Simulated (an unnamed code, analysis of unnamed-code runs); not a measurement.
**Li vacancy with H in LiTaO3: local vibrational mode against experiment**

Aim: the local vibrational mode of the Li vacancy with H in LiTaO3, to be set beside the measurement. Set-up: LDA, 80-site cell, LDA lattice, 420 eV, k: the single point 1/4 1/4 1/4. The model is a cell of 80 host atoms with 1 Li taken out and 1 H put in. The frequencies come from force constants among the defect atom and its neighbours, with the masses of the isotopes named. A local or semilocal functional is the cheapest first rung.

What was measured. O-H stretch, 1H: 3475 cm⁻¹, by FT-IR absorption (“Optical Properties of Mg, Fe, Co-Doped Near-Stoichiometric LiTaO3 Single Crystals”, 2012, pmc:5448910).

Calculated with the unnamed code; plane-wave PAW DFT, LDA; relaxation of all atoms of a defect supercell.

### 1. The structure

The cell holds 80 atoms: 15 Li, 16 Ta, 48 O and 1 H. Cell: a = 10.828 Å, b = 10.828 Å, c = 10.828 Å, α = 55.9°, β = 55.9°, γ = 55.9°. It derives from LiTaO3 (space group R3c). Nearest the centre at fractional (0.604, 0.606, 0.610): H80 at 1.01 Å, O37 at 1.98 Å, O56 at 2.02 Å, O65 at 2.03 Å, O60 at 2.20 Å, O39 at 2.21 Å, O68 at 2.24 Å, Ta3 at 2.90 Å.

The host's primitive cell comes from a first run (plane-wave PAW DFT, LDA; relaxation of the host's cell and atoms): vectors of 5.414, 5.414 and 5.414 Å. That is 10.15 Å³ an atom, 4.0 % under the diffraction cell's volume. The supercell is built on it.

### 2. Relaxation, charge 0

Every later number rests on the structure around the defect, so the atoms are relaxed at the host's lattice first.

Input file relax/input.yaml:

```yaml
relax:
  f_tol: 0.01
  max_steps: 80
  random_displacement: { amplitude: 0.02, seed: 977 }
crystal:
  lattice:
    - [5.07347771, 2.92917369, 9.10575846]
    - [-5.07347771, 2.92917369, 9.10575846]
    - [0.0, -5.85834748, 9.10575842]
  atoms:
    - { symbol: Li, position: [0.358167254, 0.358167254, 0.358167254] }
    - { symbol: Li, position: [0.108167254, 0.108167254, 0.108167254] }
    - { symbol: Ta, position: [0.500305139, 0.500305139, 0.500305139] }
    - { symbol: Ta, position: [0.250305139, 0.250305139, 0.250305139] }
    - { symbol: O, position: [0.13784868, 0.314723448, 0.44340548] }
    - { symbol: O, position: [0.314723448, 0.44340548, 0.13784868] }
    - { symbol: O, position: [0.44340548, 0.13784868, 0.314723448] }
    - { symbol: O, position: [0.19340548, 0.064723448, 0.38784868] }
    - { symbol: O, position: [0.38784868, 0.19340548, 0.064723448] }
    - { symbol: O, position: [0.064723448, 0.38784868, 0.19340548] }
    - { symbol: Li, position: [0.358167254, 0.358167254, 0.858167254] }
    - { symbol: Li, position: [0.108167254, 0.108167254, 0.608167254] }
    - { symbol: Ta, position: [0.500305139, 0.500305139, 1.000305139] }
    - { symbol: Ta, position: [0.250305139, 0.250305139, 0.750305139] }
    - { symbol: O, position: [0.13784868, 0.314723448, 0.94340548] }
    - { symbol: O, position: [0.314723448, 0.44340548, 0.63784868] }
    - { symbol: O, position: [0.44340548, 0.13784868, 0.814723448] }
    - { symbol: O, position: [0.19340548, 0.064723448, 0.88784868] }
    - { symbol: O, position: [0.38784868, 0.19340548, 0.564723448] }
    - { symbol: O, position: [0.064723448, 0.38784868, 0.69340548] }
    - { symbol: Li, position: [0.358167254, 0.858167254, 0.358167254] }
    - { symbol: Li, position: [0.108167254, 0.608167254, 0.108167254] }
    - { symbol: Ta, position: [0.500305139, 1.000305139, 0.500305139] }
    - { symbol: Ta, position: [0.250305139, 0.750305139, 0.250305139] }
    - { symbol: O, position: [0.13784868, 0.814723448, 0.44340548] }
    - { symbol: O, position: [0.314723448, 0.94340548, 0.13784868] }
    - { symbol: O, position: [0.44340548, 0.63784868, 0.314723448] }
    - { symbol: O, position: [0.19340548, 0.564723448, 0.38784868] }
    - { symbol: O, position: [0.38784868, 0.69340548, 0.064723448] }
    - { symbol: O, position: [0.064723448, 0.88784868, 0.19340548] }
    - { symbol: Li, position: [0.358167254, 0.858167254, 0.858167254] }
    - { symbol: Li, position: [0.108167254, 0.608167254, 0.608167254] }
    - { symbol: Ta, position: [0.500305139, 1.000305139, 1.000305139] }
    - { symbol: Ta, position: [0.250305139, 0.750305139, 0.750305139] }
    - { symbol: O, position: [0.13784868, 0.814723448, 0.94340548] }
    - { symbol: O, position: [0.314723448, 0.94340548, 0.63784868] }
    - { symbol: O, position: [0.44340548, 0.63784868, 0.814723448] }
    - { symbol: O, position: [0.19340548, 0.564723448, 0.88784868] }
    - { symbol: O, position: [0.38784868, 0.69340548, 0.564723448] }
    - { symbol: O, position: [0.064723448, 0.88784868, 0.69340548] }
    - { symbol: Li, position: [0.858167254, 0.358167254, 0.358167254] }
    - { symbol: Li, position: [0.608167254, 0.108167254, 0.108167254] }
    - { symbol: Ta, position: [1.000305139, 0.500305139, 0.500305139] }
    - { symbol: Ta, position: [0.750305139, 0.250305139, 0.250305139] }
    - { symbol: O, position: [0.63784868, 0.314723448, 0.44340548] }
    - { symbol: O, position: [0.814723448, 0.44340548, 0.13784868] }
    - { symbol: O, position: [0.94340548, 0.13784868, 0.314723448] }
    - { symbol: O, position: [0.69340548, 0.064723448, 0.38784868] }
    - { symbol: O, position: [0.88784868, 0.19340548, 0.064723448] }
    - { symbol: O, position: [0.564723448, 0.38784868, 0.19340548] }
    - { symbol: Li, position: [0.858167254, 0.358167254, 0.858167254] }
    - { symbol: Li, position: [0.608167254, 0.108167254, 0.608167254] }
    - { symbol: Ta, position: [1.000305139, 0.500305139, 1.000305139] }
    - { symbol: Ta, position: [0.750305139, 0.250305139, 0.750305139] }
    - { symbol: O, position: [0.63784868, 0.314723448, 0.94340548] }
    - { symbol: O, position: [0.814723448, 0.44340548, 0.63784868] }
    - { symbol: O, position: [0.94340548, 0.13784868, 0.814723448] }
    - { symbol: O, position: [0.69340548, 0.064723448, 0.88784868] }
    - { symbol: O, position: [0.88784868, 0.19340548, 0.564723448] }
    - { symbol: O, position: [0.564723448, 0.38784868, 0.69340548] }
    - { symbol: Li, position: [0.858167254, 0.858167254, 0.358167254] }
    - { symbol: Li, position: [0.608167254, 0.608167254, 0.108167254] }
    - { symbol: Ta, position: [1.000305139, 1.000305139, 0.500305139] }
    - { symbol: Ta, position: [0.750305139, 0.750305139, 0.250305139] }
    - { symbol: O, position: [0.63784868, 0.814723448, 0.44340548] }
    - { symbol: O, position: [0.814723448, 0.94340548, 0.13784868] }
    - { symbol: O, position: [0.94340548, 0.63784868, 0.314723448] }
    - { symbol: O, position: [0.69340548, 0.564723448, 0.38784868] }
    - { symbol: O, position: [0.88784868, 0.69340548, 0.064723448] }
    - { symbol: O, position: [0.564723448, 0.88784868, 0.19340548] }
    - { symbol: Li, position: [0.858167254, 0.858167254, 0.858167254] }
    - { symbol: Ta, position: [1.000305139, 1.000305139, 1.000305139] }
    - { symbol: Ta, position: [0.750305139, 0.750305139, 0.750305139] }
    - { symbol: O, position: [0.63784868, 0.814723448, 0.94340548] }
    - { symbol: O, position: [0.814723448, 0.94340548, 0.63784868] }
    - { symbol: O, position: [0.94340548, 0.63784868, 0.814723448] }
    - { symbol: O, position: [0.69340548, 0.564723448, 0.88784868] }
    - { symbol: O, position: [0.88784868, 0.69340548, 0.564723448] }
    - { symbol: O, position: [0.564723448, 0.88784868, 0.69340548] }
    - { symbol: H, position: [0.52548448, 0.62466368, 0.713576448] }
basis:
  ecutwfc: 420
  xc_grid: 2
hamiltonian:
  xc: lda
kpoints:
  mp_grid: { grid: [1, 1, 1], shift: [0.25, 0.25, 0.25] }
scf:
  occupations: { method: fermi_dirac, width: 0.01 }
  max_iter: 120
output:
  forces: true
checkpoint:
  write: "../relax.run"
  compress: false
  write_wavefunctions: true
  write_every: 100000
```

On the command line:

```bash
$ dft run input.yaml --threads 4 --pin off --max-ram 7536MiB --backend cpu --events-out ev --progress --plain --runs-dir out
```

Numbers of over 12 decimals in the logs are rounded to 6 here.

The program printed:

```text
[... repeated set-up lines and file paths are left out, and long positions are rounded to six places ...]
Engine: dft, aarch64-unknown-linux-gnu
Pseudopotentials: kind: paw
Pseudopotential: Li, paw, valence charge 3, recommended cutoff 420 eV (normal), Li.paw
Pseudopotential: Ta, paw, valence charge 13, recommended cutoff 420 eV (normal), Ta.paw
Pseudopotential: O, paw, valence charge 6, recommended cutoff 420 eV (normal), O.paw
Pseudopotential: H, paw, valence charge 1, recommended cutoff 420 eV (normal), H.paw
Functional definition: SPW92
  exchange = slater_x
  correlation = pw_c
Crystal: 80 atoms, lattice volume = 811.929 Å³
Basis set: ecut = 420 eV, 15781 PW (Γ), exchange–correlation on 150×150×150 points (8 copies of the dense FFT grid, shifted against one another)
Bands: 351, of which v1, the nominal top of the filled ones, is band 271 counted from 1 (270 counted from 0)
Symmetry: 1 space group operations
k-points: 1
Non-local potential: Li, projectors of the file, l = 0: 3, l = 1: 2, l = 2: 1
Non-local potential: Ta, projectors of the file, l = 0: 3, l = 1: 2, l = 2: 2, l = 3: 1
Non-local potential: O, projectors of the file, l = 0: 2, l = 1: 2, l = 2: 1
Non-local potential: H, projectors of the file, l = 0: 2, l = 1: 1
PAW form: soft (Blöchl's): semilocal exchange-correlation on the pseudo side does not see the compensation charge
PAW frozen core: Ta, regenerated for the run's functional, and the local potential with it (the file was generated under x = pbe(κ = 0.804, μ = 0.219515), c = pbe(β = 0.066725))
PAW frozen core: O, regenerated for the run's functional, and the local potential with it (the file was generated under x = pbe(κ = 0.804, μ = 0.219515), c = pbe(β = 0.066725))
PAW one-centre angular grid: Li, 110 points (default); XC on 64 Gauss nodes
PAW one-centre angular grid: Ta, 590 points (default); XC on 64 Gauss nodes
PAW one-centre angular grid: O, 110 points (default); XC on 64 Gauss nodes
PAW one-centre angular grid: H, 110 points (default); XC on 64 Gauss nodes
Initial density: superposition of atomic densities (neutral atoms: chi_scale 0, normalization atom), corrected by the library's trained network
Initial wavefunctions: pseudopotential atomic-orbital guess
Functional: x = slater, c = lda
SCF iter   1: F=—  HF=-184713.719986 eV  |F-HF|=—  |Δ(HF+E_count)|=         —  Δρ=1.98e-2  dr2=2.96e0  ethr=1.77e-3  ⟨swp⟩=6.0  Hψ=1446  notcnv=0  defer=5
preconditioner: auto → Resta (q_TF=auto, 2.551 Å⁻¹)  ε∞=5.2  [insulator: Δε(μ)=3.275 eV  Ē_g=12.474 eV  σ=0.010 eV  W_gap=1.00  n_scr=210 (ndim 8)  ℏωp=25.5 eV  f_vac=0.017  D(μ)=0.00/eV (n_scr^D=0)  ε∞_Penn≈5.2]
SCF iter   2: F=—  HF=-184712.994210 eV  |F-HF|=—  |Δ(HF+E_count)|=   7.26e-1  Δρ=5.99e-3  dr2=1.34e-1  ethr=5.46e-4  ⟨swp⟩=2.0  Hψ=550  notcnv=0  defer=75
SCF iter   3: F=—  HF=-184712.952459 eV  |F-HF|=—  |Δ(HF+E_count)|=   4.18e-2  Δρ=2.34e-3  dr2=2.40e-2  ethr=2.48e-5  ⟨swp⟩=2.0  Hψ=528  notcnv=0  defer=75
SCF iter   4: F=—  HF=-184712.943640 eV  |F-HF|=—  |Δ(HF+E_count)|=   8.82e-3  Δρ=7.05e-4  dr2=3.31e-3  ethr=4.43e-6  ⟨swp⟩=2.0  Hψ=536  notcnv=0  defer=75
SCF iter   5: F=—  HF=-184712.943013 eV  |F-HF|=—  |Δ(HF+E_count)|=   6.27e-4  Δρ=2.64e-4  dr2=5.40e-4  ethr=6.11e-7  ⟨swp⟩=2.0  Hψ=468  notcnv=0  defer=75
SCF iter   6: F=—  HF=-184712.942520 eV  |F-HF|=—  |Δ(HF+E_count)|=   4.93e-4  Δρ=6.37e-5  dr2=3.25e-5  ethr=9.97e-8  ⟨swp⟩=2.0  Hψ=426  notcnv=0  defer=75
SCF iter   7: F=—  HF=-184712.942520 eV  |F-HF|=—  |Δ(HF+E_count)|=   5.04e-7  Δρ=2.99e-5  dr2=6.96e-6  ethr=5.99e-9  ⟨swp⟩=3.0  Hψ=469  notcnv=0  defer=75
SCF iter   8: F=-184712.942519 eV  HF=-184712.942519 eV  |F-HF|=4.04e-7  |Δ(HF+E_count)|=   4.44e-7  Δρ=9.46e-6  dr2=6.98e-7  ethr=4.61e-10  ⟨swp⟩=4.0  Hψ=1062  notcnv=0
SCF 1 converged in 8 iterations: F = -184712.942519 eV  dr2 = 6.98e-7
  greatest PAW one-centre occupation: 1.000 electrons in one spin orbital (limit 2), on the Li atom at site 1 (counted from 0), in its partial waves of l = 0
relax step   1: F+E_penalty+E_count = -184712.94251881 eV  Δ(F+E_penalty+E_count) = +0.000e0 eV  max|allowed force component| = 3.752e0 eV/Å  Δτ_max = 0.0000 Å  (8 SCF iters, dr2 threshold 2.50e-6 eV, accepted)
[... the SCF cycles and remarks between the steps are left out from here to the last step ...]
relax step   2: F+E_penalty+E_count = -184713.88068150 eV  Δ(F+E_penalty+E_count) = -9.382e-1 eV  max|allowed force component| = 8.472e-1 eV/Å  Δτ_max = 0.1695 Å  (6 SCF iters, dr2 threshold 1.00e-4 eV, accepted)
relax step   3: F+E_penalty+E_count = -184713.96821467 eV  Δ(F+E_penalty+E_count) = -8.753e-2 eV  max|allowed force component| = 5.036e-1 eV/Å  Δτ_max = 0.1209 Å  (5 SCF iters, dr2 threshold 4.49e-5 eV, accepted)
relax step   4: F+E_penalty+E_count = -184714.00509240 eV  Δ(F+E_penalty+E_count) = -3.688e-2 eV  max|allowed force component| = 3.416e-1 eV/Å  Δτ_max = 0.0294 Å  (5 SCF iters, dr2 threshold 1.59e-5 eV, accepted)
relax step   5: F+E_penalty+E_count = -184714.02410196 eV  Δ(F+E_penalty+E_count) = -1.901e-2 eV  max|allowed force component| = 1.063e-1 eV/Å  Δτ_max = 0.0272 Å  (5 SCF iters, dr2 threshold 4.12e-5 eV, accepted)
relax step   6: F+E_penalty+E_count = -184714.01766838 eV  Δ(F+E_penalty+E_count) = +6.434e-3 eV  max|allowed force component| = 1.247e-1 eV/Å  Δτ_max = 0.0914 Å  (7 SCF iters, dr2 threshold 1.10e-6 eV, rejected (line search))
relax step   7: F+E_penalty+E_count = -184714.02803212 eV  Δ(F+E_penalty+E_count) = -3.930e-3 eV  max|allowed force component| = 8.032e-2 eV/Å  Δτ_max = 0.0457 Å  (9 SCF iters, accepted)
relax step   8: F+E_penalty+E_count = -184714.02979481 eV  Δ(F+E_penalty+E_count) = -1.763e-3 eV  max|allowed force component| = 2.482e-2 eV/Å  Δτ_max = 0.0444 Å  (7 SCF iters, dr2 threshold 6.25e-7 eV, accepted)
SCF iter   1: F=—  HF=-184714.030646 eV  |F-HF|=—  |Δ(HF+E_count)|=         —  Δρ=3.07e-4  dr2=7.46e-4  ethr=7.24e-7  ⟨swp⟩=4.0  Hψ=825  notcnv=0  defer=75
SCF iter   2: F=—  HF=-184714.030514 eV  |F-HF|=—  |Δ(HF+E_count)|=   1.32e-4  Δρ=1.63e-4  dr2=1.81e-4  ethr=1.38e-7  ⟨swp⟩=1.0  Hψ=404  notcnv=0  defer=75
SCF iter   3: F=—  HF=-184714.030481 eV  |F-HF|=—  |Δ(HF+E_count)|=   3.26e-5  Δρ=8.30e-5  dr2=6.98e-5  ethr=3.34e-8  ⟨swp⟩=2.0  Hψ=428  notcnv=0  defer=75
SCF iter   4: F=—  HF=-184714.030074 eV  |F-HF|=—  |Δ(HF+E_count)|=   4.07e-4  Δρ=1.80e-5  dr2=3.14e-6  ethr=1.29e-8  ⟨swp⟩=2.0  Hψ=415  notcnv=0  defer=75
SCF iter   5: F=—  HF=-184714.030074 eV  |F-HF|=—  |Δ(HF+E_count)|=   6.03e-7  Δρ=7.28e-6  dr2=3.74e-7  ethr=5.80e-10  ⟨swp⟩=2.0  Hψ=529  notcnv=0  defer=75
SCF iter   6: F=—  HF=-184714.030074 eV  |F-HF|=—  |Δ(HF+E_count)|=   2.81e-8  Δρ=4.45e-6  dr2=1.40e-7  ethr=1.85e-11  ⟨swp⟩=4.0  Hψ=1038  notcnv=0
SCF iter   7: F=-184714.030074 eV  HF=-184714.030074 eV  |F-HF|=1.98e-9  |Δ(HF+E_count)|=   2.34e-8  Δρ=9.25e-7  dr2=7.57e-9  ethr=1.85e-11  ⟨swp⟩=4.0  Hψ=948  notcnv=0
SCF 9 converged in 7 iterations: F = -184714.030074 eV  dr2 = 7.57e-9
relax step   9: F+E_penalty+E_count = -184714.03007367 eV  Δ(F+E_penalty+E_count) = -2.789e-4 eV  max|allowed force component| = 9.034e-3 eV/Å  Δτ_max = 0.0053 Å  (7 SCF iters, accepted)
NSCF: frozen V_eff on 1 k-points
the band table was solved once a step of the walk had ended and its energy, with any forces and stress, was formed, with the checks that follow a solve (1433 applications of the Hamiltonian). They found nothing against the state; [...]
SCF converged after 7 iterations
Free energy (F): -184714.030074 eV
Harris-Foulkes:  -184714.030074 eV  (|F-HF|=1.98e-9)
Internal energy: -184714.030074 eV  (E = F + TS)
E sigma→0 (E₀):  -184714.030074 eV
Fermi energy:    9.757951 eV
--- Per-component energies (eV) ---
  E_band       = -4550.980914
  E_kinetic    = 14576.355438
  E_local      = -31198.787313  (includes V_loc(G=0)·N_el)
  E_nonlocal   = 2233.917584
  E_hartree    = 10823.453006
  E_xc         = -7118.822017
  E_vxc        = -7960.786777  (∫ρ·V_xc dr)
  E_paw        = -137741.327744  (= ΣΔE_a)
  E_vpaw       = -3848.710038  (= ΣTr[D̂ρ^β])
  E_aug_tail   = 0.123737  (compensation charges beyond the density's cutoff)
  E_ewald      = -36297.737442
  E_core_change = 8.794676  (= ΣΔE_core)
  E_smearing   = -0.000000  (= −TS)
  E_closure    = 0.000000  (closes the sum)
  Σ components = -184714.030074   (vs F -184714.030074, Δ=0.00e0)
--- Forces (eV/Å), atoms counted from 1 ---
  atom   1  Li    -0.00077043    -0.00017728     0.00083739
  atom   2  Li    -0.00164286     0.00082845    -0.00118216
  [... 10 atoms left out ...]
  atom  13  Ta    -0.00559819    -0.00543923     0.00430062
  [... 20 atoms left out ...]
  atom  34  Ta    -0.00073399     0.00730016     0.00519821
  [... 1 atom left out ...]
  atom  36  O      0.00166759    -0.00492042    -0.00519084
  atom  37  O     -0.00571853    -0.00713695    -0.00027212
  [... 1 atom left out ...]
  atom  39  O      0.00144196    -0.00266090     0.00103340
  [... 16 atoms left out ...]
  atom  56  O      0.00238498    -0.00499142    -0.00742167
  [... 3 atoms left out ...]
  atom  60  O      0.00903365    -0.00288286     0.00515840
  [... 4 atoms left out ...]
  atom  65  O      0.00294944     0.00661625    -0.00632183
  [... 2 atoms left out ...]
  atom  68  O     -0.00143988     0.00312209     0.00284864
  [... 11 atoms left out ...]
  atom  80  H      0.00538270     0.00805140    -0.00252661
  max |Σ_I F_I| component: 6.14e-6 eV/Å
--- Band table (eV) ---
  k-point 0: bands = ["-59.0948", "-59.0167", "-58.9970", "-58.9743", [... 343 left out ...] "18.3610", "18.4096", "18.4292", "18.4829"]
--- Relaxed structure (9 steps of the walk, 8 accepted, 0 SCFs on fresh bases) ---
  F+E_penalty+E_count = -184714.03007367 eV   max|allowed force component| = 9.034e-3 eV/Å
  atoms:
    - { symbol: Li, position: [0.352227, 0.355528, 0.368022] }
    - { symbol: Li, position: [0.112107, 0.106630, 0.104213] }
    [... 10 atoms left out ...]
    - { symbol: Ta, position: [0.502129, 0.490592, 1.015586] }
    [... 20 atoms left out ...]
    - { symbol: Ta, position: [0.245858, 0.753774, 0.745866] }
    [... 1 atom left out ...]
    - { symbol: O, position: [0.314582, 0.942913, 0.636222] }
    - { symbol: O, position: [0.454843, 0.636140, 0.806003] }
    [... 1 atom left out ...]
    - { symbol: O, position: [0.381543, 0.695825, 0.563507] }
    [... 16 atoms left out ...]
    - { symbol: O, position: [0.817526, 0.438383, 0.643112] }
    [... 3 atoms left out ...]
    - { symbol: O, position: [0.561080, 0.383409, 0.695820] }
    [... 4 atoms left out ...]
    - { symbol: O, position: [0.639957, 0.820448, 0.437987] }
    [... 2 atoms left out ...]
    - { symbol: O, position: [0.694925, 0.561254, 0.382806] }
    [... 11 atoms left out ...]
    - { symbol: H, position: [0.552604, 0.626231, 0.710077] }
```

It took 2.3 min on 4 threads of Arm Neoverse V1, shared host; peak memory 1.8 GiB; 8.5 min of CPU time.

[end of part 1 of 2]

[Logs are printed without paths, hosts, clocks, repeated set-up lines and the standing remarks that a program may print on its own settings, such as how far it seeks lower states.]

[Hosts, paths, dates, database ids (printed as entryN), source tags and the programs' standing remarks are cut or masked in the printed files.]

[For some hosts the program warned that the k-mesh of the response run may be too coarse for force constants and the static dielectric constant; such warnings are not shown here.]
